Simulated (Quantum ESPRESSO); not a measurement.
# Bands by layer and vacuum level of monolayer SnO, part 4 of 10

Wanted: the bands by layer, the work function or ionisation potential, and valence spectra of monolayer SnO.

Quantum ESPRESSO 7.5; DFT, PBE, plane waves, ultrasoft GBRV pseudopotentials, scalar-relativistic (the session's first sound run).

So far, gap on the k-mesh (eV): step 2 (the crystal that the slab is cut from: self-consistent run) 0.0720.

## Step 5: Relaxation

System of this step: SnO. The cell holds 4 atoms: 2 Sn and 2 O. Its edges and angles: a = 3.799 Å, b = 3.799 Å, c = 17.294 Å, α = 90.0°, β = 90.0°, γ = 90.0°. It derives from SnO. How the cell was made: sheets cut from a layered crystal; 1 sheet. Regions: L1, 1 atom (1 Sn); L2, 2 atoms (2 O); L3, 1 atom (1 Sn). Vacuum lies along c.

Levels and vacuum steps follow bond lengths, so the atoms are relaxed first. A dispersion term is on.

Contents of relax.in:

```
&control
  calculation = 'vc-relax'
  prefix = 'pes'
  outdir = './tmp'
  pseudo_dir = './pp'
  tprnfor = .true.
  nstep = 45
  forc_conv_thr = 0.00117
/
&system
  ibrav = 0
  nat = 4
  ntyp = 2
  ecutwfc = 40.0
  ecutrho = 200.0
  occupations = 'smearing'
  nbnd = 28
  smearing = 'fd'
  degauss = 0.00147
  vdw_corr = 'dft-d3'
  dftd3_version = 4
/
&electrons
  conv_thr = 4e-09
  mixing_beta = 0.3
  electron_maxstep = 120
  mixing_mode = 'local-TF'
/
&ions
/
&cell
  cell_dofree = '2Dxy'
/
ATOMIC_SPECIES
Sn 118.7100 sn_pbe_v1.4.uspp.F.UPF
O 15.9990 o_pbe_v1.2.uspp.F.UPF
CELL_PARAMETERS angstrom
 3.798600000 0.000000000 0.000000000
 0.000000000 3.798600000 0.000000000
 0.000000000 0.000000000 17.293571040
ATOMIC_POSITIONS crystal
Sn 0.500000000 0.000000000 0.566312823
O 0.500000000 0.500000000 0.500000000
O 0.000000000 0.000000000 0.500000000
Sn 0.000000000 0.500000000 0.433687177
K_POINTS automatic
6 6 1 0 0 0
```

Run with:

```sh
> OMP_NUM_THREADS=1 mpirun -n 8 pw.x -nk 4 -in relax.in > relax.out
```

Output:

```text
[banner, memory and clock lines left out]
Program PWSCF v.7.5 starts

          URL

     Message from routine setup:
     using ibrav=0 with symmetry is DISCOURAGED, use correct ibrav instead

     bravais-lattice index     =            0
     lattice parameter (alat)  =       7.1783  a.u.
     unit-cell volume          =    1683.9470 (a.u.)^3
     number of atoms/cell      =            4
     number of atomic types    =            2
     number of electrons       =        40.00
     number of Kohn-Sham states=           28
     kinetic-energy cutoff     =      40.0000  Ry
     charge density cutoff     =     200.0000  Ry
     scf convergence threshold =      4.0E-09
     mixing beta               =       0.3000
     number of iterations used =            8  local-TF  mixing
     energy convergence thresh.=      1.0E-04
     force convergence thresh. =      1.2E-03
     press convergence thresh. =      5.0E-01
     Exchange-correlation= SLA  PW   PBE  PBE
                           (   1   4   3   4   0   0   0)
     nstep                     =           45

     celldm(1)=   7.178314  celldm(2)=   0.000000  celldm(3)=   0.000000
     celldm(4)=   0.000000  celldm(5)=   0.000000  celldm(6)=   0.000000

     crystal axes: (cart. coord. in units of alat)
               a(1) = (   1.000000   0.000000   0.000000 )
               a(2) = (   0.000000   1.000000   0.000000 )
               a(3) = (   0.000000   0.000000   4.552617 )

     reciprocal axes: (cart. coord. in units 2 pi/alat)
               b(1) = (  1.000000  0.000000  0.000000 )
               b(2) = (  0.000000  1.000000  0.000000 )
               b(3) = (  0.000000  0.000000  0.219654 )

     PseudoPot. # 1 for Sn read from file:
     ./pp/sn_pbe_v1.4.uspp.F.UPF
     Pseudo is Ultrasoft + core correction, Zval = 14.0
     Generated by new atomic code, or converted to UPF format
     Using radial grid of  891 points,  6 beta functions with:
                l(1) =   0
                l(2) =   0
                l(3) =   1
                l(4) =   1
                l(5) =   2
                l(6) =   2
     Q(r) pseudized with  8 coefficients,  rinner =    1.350   1.350   1.350
                                                       1.350   1.350

     PseudoPot. # 2 for O  read from file:
     ./pp/o_pbe_v1.2.uspp.F.UPF
     Pseudo is Ultrasoft + core correction, Zval =  6.0
     Generated by new atomic code, or converted to UPF format
     Using radial grid of  737 points,  5 beta functions with:
                l(1) =   0
                l(2) =   0
                l(3) =   1
                l(4) =   1
                l(5) =   2
     Q(r) pseudized with  8 coefficients,  rinner =    0.900   0.900   0.900
                                                       0.900   0.900

     atomic species   valence    mass     pseudopotential
     Sn               14.00   118.71000     Sn( 1.00)
     O                 6.00    15.99900     O ( 1.00)

     16 Sym. Ops., with inversion, found ( 8 have fractional translation)

   Cartesian axes

     site n.     atom                  positions (alat units)
         1        Sn     tau(   1) = (   0.5000000   0.0000000   2.5782054  )
         2        O      tau(   2) = (   0.5000000   0.5000000   2.2763085  )
         3        O      tau(   3) = (   0.0000000   0.0000000   2.2763085  )
         4        Sn     tau(   4) = (   0.0000000   0.5000000   1.9744116  )

     DFT-D3 Dispersion Correction (3-body terms):
       Reference C6 values for interpolation:

         atom   Coordination number   C6
         O          0.000            31.01
         O          0.993            25.63
         O          1.989            20.74
         Sn         0.000          1255.14
         Sn         0.951          1084.09
         Sn         1.950          1010.83
         Sn         2.926           818.29
         Sn         3.912           672.20

       Values used:

         atom   Coordination number  R0_AB[au]  C6      C8
         Sn         5.420            3.957    672.20  84369.06
         O          3.612            2.345     20.74    418.58
         O          3.612            2.345     20.74    418.58
         Sn         5.420            3.957    672.20  84369.06

         Molecular C6 ( Ry / a.u.^6 ) =      3650.19

     number of k points=    10  Fermi-Dirac smearing, width (Ry)=  0.0015
                       cart. coord. in units 2pi/alat
        k(    1) = (   0.0000000   0.0000000   0.0000000), wk =   0.0555556
        k(    2) = (   0.0000000   0.1666667   0.0000000), wk =   0.2222222
        k(    3) = (   0.0000000   0.3333333   0.0000000), wk =   0.2222222
        k(    4) = (   0.0000000  -0.5000000   0.0000000), wk =   0.1111111
        k(    5) = (   0.1666667   0.1666667   0.0000000), wk =   0.2222222
        k(    6) = (   0.1666667   0.3333333   0.0000000), wk =   0.4444444
        k(    7) = (   0.1666667  -0.5000000   0.0000000), wk =   0.2222222
        k(    8) = (   0.3333333   0.3333333   0.0000000), wk =   0.2222222
        k(    9) = (   0.3333333  -0.5000000   0.0000000), wk =   0.2222222
        k(   10) = (  -0.5000000  -0.5000000   0.0000000), wk =   0.0555556

     Dense  grid:    80319 G-vectors     FFT dimensions: (  36,  36, 150)

     Smooth grid:    57691 G-vectors     FFT dimensions: (  30,  30, 135)

     Initial potential from superposition of free atoms

     starting charge      37.9999, renormalised to      40.0000

     negative rho (up, down):  3.273E-04 0.000E+00
     Starting wfcs are   26 randomized atomic wfcs +    2 random wfcs

     per-process dynamical memory:    53.6 Mb

     Self-consistent Calculation

     iteration #  1     ecut=    40.00 Ry     beta= 0.30
     Davidson diagonalization with overlap
     ethr =  1.00E-02,  avg # of iterations =  9.9

     negative rho (up, down):  1.650E-02 0.000E+00

     total energy              =    -383.56566364 Ry
     estimated scf accuracy    <       1.49881105 Ry

     iteration #  2     ecut=    40.00 Ry     beta= 0.30
     Davidson diagonalization with overlap
     ethr =  3.75E-03,  avg # of iterations =  1.0

     negative rho (up, down):  8.312E-02 0.000E+00

     total energy              =    -383.05520316 Ry
     estimated scf accuracy    <       0.96307971 Ry

     iteration #  3     ecut=    40.00 Ry     beta= 0.30
     Davidson diagonalization with overlap
     ethr =  2.41E-03,  avg # of iterations =  2.2

     negative rho (up, down):  9.683E-02 0.000E+00

     total energy              =    -383.18193266 Ry
     estimated scf accuracy    <       0.13207620 Ry

[...]
O          0.993            25.63
         O          1.989            20.74
         Sn         0.000          1255.14
         Sn         0.951          1084.09
         Sn         1.950          1010.83
         Sn         2.926           818.29
         Sn         3.912           672.20

       Values used:

         atom   Coordination number  R0_AB[au]  C6      C8
         Sn         5.087            3.957    672.20  84369.09
         O          3.520            2.345     20.74    418.58
         O          3.520            2.345     20.74    418.58
         Sn         5.087            3.957    672.20  84369.09

         Molecular C6 ( Ry / a.u.^6 ) =      3650.19

     number of k points=    10  Fermi-Dirac smearing, width (Ry)=  0.0015
                       cart. coord. in units 2pi/alat
        k(    1) = (   0.0000000   0.0000000   0.0000000), wk =   0.0555556
        k(    2) = (   0.0000000   0.1659112   0.0000000), wk =   0.2222222
        k(    3) = (   0.0000000   0.3318225   0.0000000), wk =   0.2222222
        k(    4) = (   0.0000000  -0.4977337   0.0000000), wk =   0.1111111
        k(    5) = (   0.1659112   0.1659112   0.0000000), wk =   0.2222222
        k(    6) = (   0.1659112   0.3318225   0.0000000), wk =   0.4444444
        k(    7) = (   0.1659112  -0.4977337   0.0000000), wk =   0.2222222
        k(    8) = (   0.3318225   0.3318225   0.0000000), wk =   0.2222222
        k(    9) = (   0.3318225  -0.4977337   0.0000000), wk =   0.2222222
        k(   10) = (  -0.4977337  -0.4977337   0.0000000), wk =   0.0555556

     Dense  grid:    81127 G-vectors     FFT dimensions: (  36,  36, 150)

     Smooth grid:    58107 G-vectors     FFT dimensions: (  30,  30, 135)

     Initial potential from superposition of free atoms

     starting charge      37.9999, renormalised to      40.0000

[...]
Starting wfcs are   26 randomized atomic wfcs +    2 random wfcs

     per-process dynamical memory:    68.5 Mb

     Self-consistent Calculation

[...]
c_bands:  4 eigenvalues not converged
     c_bands:  3 eigenvalues not converged
[...]
total energy              =    -383.18565915 Ry
[...]
iteration # 16     ecut=    40.00 Ry     beta= 0.30
     Davidson diagonalization with overlap
     ethr =  2.73E-10,  avg # of iterations =  3.7

[...]
total energy              =    -383.18565873 Ry
     estimated scf accuracy    <       0.00000012 Ry

     iteration # 17     ecut=    40.00 Ry     beta= 0.30
     Davidson diagonalization with overlap
     ethr =  2.73E-10,  avg # of iterations =  2.0

[...]
total energy              =    -383.18565878 Ry
     estimated scf accuracy    <       0.00000001 Ry

     iteration # 18     ecut=    40.00 Ry     beta= 0.30
     Davidson diagonalization with overlap
     ethr =  3.46E-11,  avg # of iterations =  2.0

     negative rho (up, down):  2.064E-04 0.000E+00

     total energy              =    -383.18565871 Ry
     estimated scf accuracy    <          5.0E-09 Ry

     iteration # 19     ecut=    40.00 Ry     beta= 0.30
     Davidson diagonalization with overlap
     ethr =  1.25E-11,  avg # of iterations =  2.0

     negative rho (up, down):  2.077E-04 0.000E+00

     total energy              =    -383.18565869 Ry
     estimated scf accuracy    <          9.7E-10 Ry

     iteration # 20     ecut=    40.00 Ry     beta= 0.30
     Davidson diagonalization with overlap
     ethr =  2.42E-12,  avg # of iterations =  3.1

     negative rho (up, down):  2.090E-04 0.000E+00

     total energy              =    -383.18565870 Ry
     estimated scf accuracy    <          2.3E-10 Ry

     iteration # 21     ecut=    40.00 Ry     beta= 0.30
     Davidson diagonalization with overlap
     ethr =  5.70E-13,  avg # of iterations =  2.0

     negative rho (up, down):  2.088E-04 0.000E+00

     total energy              =    -383.18565870 Ry
     estimated scf accuracy    <          5.6E-11 Ry

     iteration # 22     ecut=    40.00 Ry     beta= 0.30
     Davidson diagonalization with overlap
     ethr =  1.40E-13,  avg # of iterations =  3.5

     negative rho (up, down):  2.077E-04 0.000E+00

     total energy              =    -383.18565870 Ry
     estimated scf accuracy    <          4.7E-11 Ry

     iteration # 23     ecut=    40.00 Ry     beta= 0.30
     Davidson diagonalization with overlap
     ethr =  1.18E-13,  avg # of iterations =  2.0

     negative rho (up, down):  2.075E-04 0.000E+00

     End of self-consistent calculation

          k = 0.0000 0.0000 0.0000 (  7249 PWs)   bands (ev):

[...]
k = 0.0000 0.1659 0.0000 (  7279 PWs)   bands (ev):

[...]
k = 0.0000 0.3318 0.0000 (  7268 PWs)   bands (ev):

[...]
4.8651   5.0794   5.1615   6.3023

          k = 0.0000-0.4977 0.0000 (  7262 PWs)   bands (ev):

[...]
6.0536   6.0536   6.3329   6.3329

          k = 0.1659 0.1659 0.0000 (  7254 PWs)   bands (ev):

[...]
4.2825   4.4485   4.5688   5.0892

          k = 0.1659 0.3318 0.0000 (  7263 PWs)   bands (ev):

[...]
4.4299   5.1588   5.2212   5.4920

          k = 0.1659-0.4977 0.0000 (  7244 PWs)   bands (ev):

[...]
5.0318   5.0318   6.3645   6.3645

          k = 0.3318 0.3318 0.0000 (  7270 PWs)   bands (ev):

[...]
-21.5319 -21.5241 -18.8524 -18.2069  -8.6312  -7.9467  -5.9436  -4.9334
    -3.5890  -2.5899  -2.5682  -1.6658   1.6636   2.5980   3.4665   3.9492
     4.6075   5.2471   6.0002   6.3742

          k = 0.3318-0.4977 0.0000 (  7270 PWs)   bands (ev):

   -21.9396 -21.9396 -21.6303 -21.6303 -21.6031 -21.6031 -21.5385 -21.5385
   -21.5230 -21.5230 -18.4759 -18.4759  -8.5835  -8.5835  -5.4053  -5.4053
    -2.8421  -2.8421  -2.0537  -2.0537   1.7924   1.7924   3.8488   3.8488
     5.4291   5.4291   6.1789   6.1789

          k =-0.4977-0.4977 0.0000 (  7284 PWs)   bands (ev):

   -21.9540 -21.9540 -21.6329 -21.6329 -21.5928 -21.5928 -21.5340 -21.5340
   -21.5196 -21.5196 -18.4107 -18.4107  -8.9050  -8.9050  -5.2932  -5.2932
    -2.4331  -2.4331  -2.1137  -2.1137   1.6775   1.6775   3.7843   3.7843
     5.1310   5.1310   6.1025   6.1025

     the Fermi energy is    -0.6234 ev

!    total energy              =    -383.18565870 Ry
     estimated scf accuracy    <          1.6E-11 Ry
     smearing contrib. (-TS)   =       0.00000000 Ry
     internal energy E=F+TS    =    -383.18565870 Ry

     The total energy is F=E-TS. E is the sum of the following terms:
     one-electron contribution =   -1426.63223547 Ry
     hartree contribution      =     727.55384421 Ry
     xc contribution           =    -100.64275961 Ry
     ewald contribution        =     416.57578793 Ry
     DFT-D3 Dispersion         =      -0.04029576 Ry

     convergence has been achieved in  23 iterations

     negative rho (up, down):  2.075E-04 0.000E+00

     Forces acting on atoms (cartesian axes, Ry/au):

     atom    1 type  1   force =     0.00000000    0.00000000   -0.00051903
     atom    2 type  2   force =     0.00000000    0.00000000    0.00000000
     atom    3 type  2   force =     0.00000000    0.00000000    0.00000000
     atom    4 type  1   force =     0.00000000    0.00000000    0.00051903

     Total force =     0.000734     Total SCF correction =     0.000008

     Computing stress (Cartesian axis) and pressure

     negative rho (up, down):  2.075E-04 0.000E+00
          total   stress  (Ry/bohr**3)                   (kbar)     P=        0.07
   0.00000228   0.00000000   0.00000000            0.34        0.00        0.00
   0.00000000   0.00000228   0.00000000            0.00        0.34        0.00
   0.00000000   0.00000000  -0.00000317            0.00        0.00       -0.47

     XML data file, charge density, pseudopotentials, collected wavefunctions

                                        0.00s GPU  (    1322 calls)
```

Elapsed: 78 s, on 8 MPI ranks of Arm Neoverse V2, shared host; 10 min of CPU time.

Relaxation path:

| step | energy less that of the first step (eV) | largest force (eV/Å) | volume (Å³) |
| --- | --- | --- | --- |
| 1 | 0.0000 | 0.8427 | 249.54 |
| 2 | -0.0264 | 0.4679 | 250.35 |
| 3 | -0.0386 | 0.0680 | 251.29 |
| 4 | -0.0390 | 0.0090 | 251.53 |
| 5 | -0.0390 | 0.0128 | 251.61 |
| 6 | -0.0391 | 0.0138 | 251.69 |
| 7 | -0.0391 | 0.0132 | 251.81 |
| 8 | -0.0394 | 0.0133 | 251.81 |

| cell as run | before | after | change |
| --- | --- | --- | --- |
| a (Å) | 3.799 | 3.816 | +0.5 % |
| b (Å) | 3.799 | 3.816 | +0.5 % |

The atoms that moved most (Å, along periodic axes as changes of fractional coordinates times the final cell, across vacuum about the mean position):

```csv
atom,dx,dy,dz,length
Sn1,0.000,0.000,0.040,0.040
Sn4,0.000,0.000,-0.040,0.040
```

The relaxed structure:

```xyz
4
Lattice="3.8159 0.0000 0.0000 0.0000 3.8159 0.0000 0.0000 0.0000 17.2936" Properties=species:S:1:pos:R:3
Sn    1.9079    0.0000    9.8331
O     1.9079    1.9079    8.6468
O     0.0000    0.0000    8.6468
Sn    0.0000    1.9079    7.4605
```

Numbers from this step:

| Item | Value |
| --- | --- |
| free energy | -5213.5065 eV |
| Fermi energy | -0.6234 eV |
| pressure | 0.007000 GPa |
| gap on the k-mesh | 3.111 eV |

The relaxation ends with a largest force of 0.013 eV/Å.

(Part 4 of 10 ends here.)

[Logs are printed without paths, hosts, clocks, repeated set-up lines and the standing remarks that a program may print on its own settings, such as how far it seeks lower states.]

[Hosts, paths, dates, database ids (printed as entryN), source tags and the programs' standing remarks are cut or masked in the printed files.]

[Maps of the electrostatic potential energy from the unnamed code leave out the sawtooth potential of an applied field or a dipole correction, so their vacuum need not be flat; work functions include it.]
